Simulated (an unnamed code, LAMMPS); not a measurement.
**Glassy 68SiO2-14MgO-11ZnO-7BaO (mol %) (75 atoms): support functions against a reference**

Aim: test how closely localised support functions follow the reference on glassy 68SiO2-14MgO-11ZnO-7BaO (mol %) (75 atoms), and at what cost. A setting counts as converged where the r.m.s. difference of forces stays under 1 % of the r.m.s. force.

Method: Kohn-Sham DFT, PBE, PAW (set soft_2), plane waves, in the unnamed code.

Report form: the programs' logs are mostly left out.

## 1. Starting point

The cell holds 75 atoms: 19 Si, 4 Mg, 3 Zn, 2 Ba and 47 O. Its edges and angles: a = 9.700 Å, b = 9.700 Å, c = 9.700 Å, α = 90.0°, β = 90.0°, γ = 90.0°. 75 atoms (19 Si, 4 Mg, 3 Zn, 2 Ba, 47 O) placed at random at 3.37 g/cm³, melted at 4000 K for 10 ps at fixed volume with the Morse and Coulomb pair potential with partial charges (Pedone, Malavasi, Menziani, Cormack and Segre, J. Phys. Chem. B 110, 11780 (2006)). Quenched from 4000 K to 300 K at 25 K/ps and fixed volume, held 5 ps, then minimised at fixed cell.

Limits known from the start: The quench rate of 25 K/ps is many orders above laboratory rates, so the cell is likely richer in defects and strain than a real sample. The starting topology of bonds comes from the classical model, and needn't be the one that DFT or experiment would give. Only the Γ point is sampled, in a cell whose shortest periodic width is 10 Å. Spin–orbit coupling is left out, which matters for the levels of the heavy elements.

## 2. The classical run that made the cell

A classical potential makes the cell.

This step: classical MD, Morse and Coulomb pair potential with partial charges (Pedone, Malavasi, Menziani, Cormack and Segre, J. Phys. Chem. B 110, 11780 (2006)) (LAMMPS 22 Jul 2025 - Update 4).

The input, in.lmp:

```
# melt-quench of Si19Mg4Zn3Ba2O47
units metal
atom_style charge
boundary p p p
region box block 0 9.6995 0 9.6995 0 9.6995
create_box 5 box
mass 1 28.0850   # Si
mass 2 24.3050   # Mg
mass 3 65.3800   # Zn
mass 4 137.3270   # Ba
mass 5 15.9990   # O
create_atoms 1 random 19 432044 NULL overlap 1.5 maxtry 2000
create_atoms 2 random 4 432051 NULL overlap 1.5 maxtry 2000
create_atoms 3 random 3 432058 NULL overlap 1.5 maxtry 2000
create_atoms 4 random 2 432065 NULL overlap 1.5 maxtry 2000
create_atoms 5 random 47 432072 NULL overlap 1.5 maxtry 2000
pair_style hybrid/overlay pedone 5.5 coul/long 8.0
pair_coeff * * coul/long
pair_coeff 1 5 pedone 0.340554 2.006700 2.100000 1   # Si-O
pair_coeff 2 5 pedone 0.038908 2.281000 2.586153 5   # Mg-O
pair_coeff 3 5 pedone 0.001221 3.150679 2.851850 1   # Zn-O
pair_coeff 4 5 pedone 0.065011 1.547596 3.393410 5   # Ba-O
pair_coeff 5 5 pedone 0.042395 1.379316 3.618701 22   # O-O
set type 1 charge 2.4
set type 2 charge 1.2
set type 3 charge 1.2
set type 4 charge 1.2
set type 5 charge -1.2
kspace_style pppm 1.0e-4
neigh_modify delay 0 every 1 check yes
thermo_style custom step time temp pe press density
thermo_modify norm yes
timestep 0.002
thermo 100
# [... 18 lines left out ...]
thermo 1250
fix md all nvt temp 300 300 0.2
run 2500 post no
unfix md
thermo 100
min_style cg
minimize 0 1e-3 2000 20000
write_dump all custom glass.dump id type xs ys zs modify sort id
```

Command:

```bash
$ lmp -in in.lmp -log none -nocite
```

## 3. Plane-wave single point

This run is the reference for what follows, at a cutoff of 420 eV.

The input, input.yaml:

```yaml
crystal:
  lattice:
    - [9.6995, 0.0, 0.0]
    - [0.0, 9.6995, 0.0]
    - [0.0, 0.0, 9.6995]
  atoms:
    - { symbol: Si, position: [0.00066, 0.84031, 0.81642] }
    - { symbol: Si, position: [0.11002, 0.02023, 0.49921] }
    - { symbol: Si, position: [0.15396, 0.3427, 0.5433] }
    - { symbol: Si, position: [0.70722, 0.79711, 0.94615] }
    - { symbol: Si, position: [0.7206, 0.198, 0.92536] }
    - { symbol: Si, position: [0.18407, 0.65797, 0.29664] }
    - { symbol: Si, position: [0.95322, 0.54846, 0.69765] }
    - { symbol: Si, position: [0.88578, 0.03778, 0.15358] }
[... 63 atom lines left out ...]
    - { symbol: O, position: [0.30033, 0.00653, 0.0795] }
    - { symbol: O, position: [0.54779, 0.44785, 0.42341] }
    - { symbol: O, position: [0.502, 0.67051, 0.27431] }
    - { symbol: O, position: [0.79169, 0.93097, 0.23491] }
kpoints:
  mp_grid: { grid: [1, 1, 1] }
hamiltonian:
  xc: pbe
scf:
  occupations: { method: fixed }
output:
  forces: true
  stress: true
  populations: true
  dos:
    method: { smearing: { sigma: 0.1 } }
    de: 0.1
    projected: { site_lists: { Ba: [Ba], Mg: [Mg], O: [O], Si: [Si], Zn: [Zn] } }
  eigenvalues: true
  write_density: true
  write_potential: true
  volumetric_format: npy
  elf: true
```

Command:

```bash
$ dft run input.yaml --threads 4 --pin off --max-ram 8192MiB --backend cpu --events-out ev --progress --plain --runs-dir out
```

Elapsed: 34 s, on 4 threads of AMD EPYC 7R43, shared host; peak memory 1.3 GiB.

The run gave:

```
free energy                                      : -68375.1297 eV
free energy per atom                             : -911.6684 eV/atom
SCF cycles                                       : 9
pressure                                         : 7.905 GPa
r.m.s. force component                           : 1.056 eV/Å
longest force                                    : 3.434 eV/Å
Fermi energy                                     : 5.246 eV
gap (highest filled to lowest empty level) : 3.436 eV
spilling of the projection                       : 0.01207
```

The r.m.s. force component of 1.1 eV/Å sets the scale for the differences below.

## 4. Support functions low

With localised support functions most steps grow linearly with size, though the diagonalisation grows faster unless the density matrix is cut; this run measures error and cost at this size.

This step: Kohn-Sham DFT, PBE, PAW (set soft_2), localised support functions (low) (unnamed code).

input.yaml, the sections that differ from step 3:

```yaml
scf:
  occupations: { method: fixed }
  eigensolver: { kind: { support_functions: { accuracy: low } } }
  max_iter: 150
output:
  forces: true
  eigenvalues: true
# crystal, kpoints, hamiltonian: as in step 3
```

The job ended after 5.1 min (4 threads; peak memory 2.9 GiB).

The program notes that the band table was not solved further than the SCF left it and it switched symmetry off.

Keys that differ from the reference: support_functions.accuracy = "low" and scf.max_iter = 150.

Forces differ from the reference by 1.0 meV/Å r.m.s., 0.097 % of their size, well within a tolerance of 1 %; the energy by -4.9 meV/atom. It took 5.1 min and 14 cycles; the reference's time can't be set against it, since the two runs asked for unlike analyses.

## 5. Support functions medium

With localised support functions most steps grow linearly with size, though the diagonalisation grows faster unless the density matrix is cut; this run measures error and cost at this size. Besides, the program derives a nominal cutoff of 464 eV for this run, against the reference's 420.

This step: Kohn-Sham DFT, PBE, PAW (set soft_2), localised support functions (medium) (unnamed code).

input.yaml, the sections that differ from step 4:

```yaml
scf:
  occupations: { method: fixed }
  eigensolver: { kind: { support_functions: { accuracy: medium } } }
  max_iter: 150
# crystal, kpoints, hamiltonian, output: as in step 4
```

Run time: 5.7 min. Hardware: 4 threads; peak memory 2.9 GiB; 19 min of CPU time.

Keys that differ from the reference: support_functions.accuracy = "medium" and scf.max_iter = 150.

Forces differ from the reference by 0.94 meV/Å r.m.s., 0.089 % of their size, well within a tolerance of 1 %; the energy by -4.9 meV/atom. It took 5.7 min and 16 cycles; the reference's time can't be set against it, since the two runs asked for unlike analyses.

## 6. Support functions medium, radius 3.04 Å

The radius confines each support function; a larger one gives more freedom and more work per atom.

input.yaml, the sections that differ from step 5:

```yaml
scf:
  occupations: { method: fixed }
  eigensolver: { kind: { support_functions: { accuracy: medium, radius: 3.04 } } }
  max_iter: 150
# crystal, kpoints, hamiltonian, output: as in step 5
```

The job ended after 18 s (4 threads; peak memory 0.36 GiB).

The program refuses radii under 3.40 Å for these atoms at this level.

## 7. Support functions medium, radius 3.47 Å

The radius confines each support function; a larger one gives more freedom and more work per atom. Besides, the program derives a nominal cutoff of 464 eV for this run, against the reference's 420.

input.yaml, the sections that differ from step 6:

```yaml
scf:
  occupations: { method: fixed }
  eigensolver: { kind: { support_functions: { accuracy: medium, radius: 3.47 } } }
  max_iter: 150
# crystal, kpoints, hamiltonian, output: as in step 6
```

Run time: 5.2 min. Hardware: 4 threads; peak memory 2.8 GiB.

Keys that differ from the reference: support_functions.accuracy = "medium", support_functions.radius = 3.47 and scf.max_iter = 150.

Forces differ from the reference by 0.95 meV/Å r.m.s., 0.090 % of their size, well within a tolerance of 1 %; the energy by -4.9 meV/atom. It took 5.2 min and 17 cycles; the reference's time can't be set against it, since the two runs asked for unlike analyses.

## 8. All settings compared

Each row is set against the plane-wave reference (Kohn-Sham DFT, PBE, PAW (set soft_2), plane waves; r.m.s. force component 1.06 eV/Å). Energies are set beside the reference only for runs with its functional, potentials and electron count. Times are for 4 threads of AMD EPYC 7R43, shared host. The reference's time includes the DOS, ELF, the stress and grids, which some other runs skip.

| run | Δ force, r.m.s. (meV/Å) | share of r.m.s. force (%) | Δ energy (meV/atom) | Δ gap (eV) | cycles | time | host memory (GiB) |
| --- | --- | --- | --- | --- | --- | --- | --- |
| reference | - | - | - | - | 9 | 34 s | 1.3 |
| support functions low | 1.02 | 0.0969 | -4.85 | 6.0e-4 | 14 | 5.1 min | 2.9 |
| support functions medium | 0.935 | 0.0886 | -4.87 | 9.0e-4 | 16 | 5.7 min | 2.9 |
| support functions medium, radius 3.47 Å | 0.947 | 0.0897 | -4.87 | 7.0e-4 | 17 | 5.2 min | 2.8 |

## 9. The reference in detail

With the settings judged, the reference run is read for its physics.

Neighbours are counted within 2.08 Å (O-Si), 2.43 Å (O-Mg), 2.27 Å (O-Zn), 3.33 Å (O-Ba).

Length of the force by element and coordination:

```csv
element,coordination,atoms,mean length of the force (eV/Å),spread,least,most
Ba,all,2,0.742,0.161,0.581,0.903
Ba,7,1,0.903,0,0.903,0.903
Ba,8,1,0.581,0,0.581,0.581
Mg,all,4,0.793,0.528,0.121,1.51
O,all,47,1.74,0.643,0.707,2.88
O,2,25,1.40,0.456,0.707,2.43
O,3,19,2.11,0.595,0.914,2.88
O,4,3,2.18,0.671,1.24,2.78
Si,all,19,1.95,0.771,0.653,3.43
Zn,all,3,0.592,0.0662,0.505,0.665
Zn,3,1,0.607,0,0.607,0.607
Zn,4,1,0.505,0,0.505,0.505
Zn,5,1,0.665,0,0.665,0.665
```

Löwdin charges by element and coordination (they lack the spilled electrons, 0.073 e an atom on average):

```csv
element,coordination,atoms,mean charge (e),spread,least,most
Ba,all,2,1.84,0.0052,1.83,1.84
Ba,7,1,1.83,0,1.83,1.83
Ba,8,1,1.84,0,1.84,1.84
Mg,all,4,1.62,0.0117,1.60,1.64
O,all,47,-0.891,0.102,-1.05,-0.779
O,2,25,-0.823,0.0577,-1.03,-0.779
O,3,19,-0.957,0.0855,-1.05,-0.815
O,4,3,-1.04,0.0049,-1.05,-1.04
Si,all,19,1.72,0.0369,1.62,1.78
Zn,all,3,1.50,0.0046,1.49,1.51
Zn,3,1,1.50,0,1.50,1.50
Zn,4,1,1.51,0,1.51,1.51
Zn,5,1,1.49,0,1.49,1.49
```

Density of states as counts of states in windows of 1 eV (from the Fermi level), total and the larger projections:

```csv
from (eV),to (eV),total,O p,Zn d,Si p,O s
-18,-17,28.9,0.3,0.1,4.3,23.1
-17,-16,11.0,0.1,0.0,1.5,8.9
-16,-12,0.0,0.0,0.0,0.0,0.0
-12,-11,10.5,0.3,0.0,0.1,0.1
-11,-10,2.1,0.5,0.0,0.0,0.0
-10,-9,7.4,4.9,0.0,0.3,0.3
-9,-8,9.8,6.8,0.0,0.8,0.5
-8,-7,14.7,10.4,0.2,1.7,0.6
-7,-6,21.9,15.7,1.6,3.6,0.3
-6,-5,34.1,17.3,12.3,2.9,0.4
-5,-4,39.8,25.8,8.6,2.5,1.3
-4,-3,49.1,39.7,3.8,2.5,1.4
-3,-2,47.4,42.3,1.7,1.3,0.6
-2,-1,50.9,47.3,1.1,1.0,0.4
-1,0,34.7,32.9,0.6,0.4,0.2
0,1,1.5,1.5,0.0,0.0,0.0
1,3,0.0,0.0,0.0,0.0,0.0
3,4,2.0,0.1,0.0,0.1,0.4
4,5,3.9,0.4,0.0,0.3,0.3
```

With fixed occupations the program's Fermi level is the highest filled level; weight inside the gap is the broadening of levels at its edges.

Between -26 and -18 eV lie 56 more states.

The stored curve holds about 420 of the 454 electrons; the rest, give or take the few that broadening carries across the Fermi level, lie in deeper levels below its range.

The levels nearest the highest filled one (over half full), pooled over k-points and spins:

```
level less the highest filled one (eV)  occupation
                                -0.442           2
                                -0.366           2
                                -0.270           2
                                -0.218           2
                                -0.103           2
                                     0           2
                                  3.44           0
                                  4.45           0
                                  4.87           0
                                  5.24           0
                                  5.40           0
                                  5.47           0
```

Valence density in the bc plane at fractional x = 0.202, with atoms of Si and Mg and Ba and O within 0.2 Å of it. It is the smooth field of the valence electrons, not physical close to the nuclei.

Ten steps, logarithmic in the rise over the least value, from '0' (0 e/Å³) to '9' (23 e/Å³), each cell a mean:
```
001222100000000279721111000
012344310000111135312332100
023323321001111000013442100
023323421001111000012332000
013434320000000000001110000
001233210000000000000000000
000011000000000000000000000
000000001121100000000011110
000111111222100000000124542
101123211222100000001246763
111233211121100000111246653
111122111221000012221123432
111000113442100024432111111
332100024664100024532000012
564200025775200023331000013
775200014553100112221110024
554200002221001110023332124
332100002321123332134664222
111000016872135653235775311
110000027983246753124554210
211000014651135542101222112
221000000100012221000000112
210000000000000123200000011
100000000000000168620000000
```
Columns run along b (9.7 Å), rows up along c (9.7 Å). Atoms in or near the plane, at fractional coordinates: Si at (0.66, 0.30), Si at (0.96, 0.19), Mg at (0.34, 0.19), Ba at (0.16, 0.86), O at (0.03, 0.34), O at (0.81, 0.22), O at (0.55, 0.18), O at (0.36, 0.39), O at (0.89, 0.58).

(Continued in part 2 of 2.)

[Logs are printed without paths, hosts, clocks, repeated set-up lines and the standing remarks that a program may print on its own settings, such as how far it seeks lower states.]

[Hosts, paths, dates, database ids (printed as entryN), source tags and the programs' standing remarks are cut or masked in the printed files.]
